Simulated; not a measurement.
Computed results, one entry a study.

### Lattice dynamics of GaSb (F-43m)

Symmetry: F-43m, No. 216, cubic system. Conventional cell: a = 6.111 Å, b = 6.111 Å, c = 6.111 Å, α = 90.00°, β = 90.00°, γ = 90.00°. Nearest to Ga lie 4 Sb at 2.65 Å. Nearest to Sb lie 4 Ga at 2.65 Å. Farther neighbours are not listed.

```
method                                                  : DFT PBEsol, scalar-relativistic, plane waves, PAW
program                                                 : unnamed code
settings of one run                                     : cutoff 420 eV, 14×14×14 k-mesh, Methfessel-Paxton occupations, smearing width 0.2 eV, PAW set soft 2
cost                                                    : 3 runs, 34 s in all on 4 threads of Intel Xeon at 2.60GHz (Ice Lake), shared host (the runs of this entry)
notes                                                   : The database entry behind the starting cell differs from later determinations by our own check (about 0.4 % long). Where the functional closes the gap at Γ, the partly filled states at that one point of a Γ-centred mesh soften the zone-centre modes by up to a few per cent. With no gap, or one that is small against the smearing, the frequencies hang on the k mesh and the smearing, most of all near Kohn anomalies. A semilocal functional can close a gap that the real compound would have, so the metallic treatment may be an artefact of the level. [rest of the remark cut]
space group after relaxation (within 0.01 Å)            : F-43m
volume per atom                                         : 28.5 Å³
electronic character                                    : no gap on this mesh
highest optical mode at the zone centre (no LO-TO term) : 219 cm⁻¹
lowest optical zone-centre mode                         : 219 cm⁻¹
imaginary modes at Γ (the only wavevector solved)       : none
```

The structure is stable against zone-centre distortions, since no mode there is imaginary; other wavevectors were not solved, so zone-boundary instabilities are untested. The optical modes at Γ form one degenerate level at 219 cm⁻¹.

[Logs are printed without paths, hosts, clocks, repeated set-up lines and the standing remarks that a program may print on its own settings, such as how far it seeks lower states.]

[Hosts, paths, dates, database ids (printed as entryN), source tags and the programs' standing remarks are cut or masked in the printed files.]
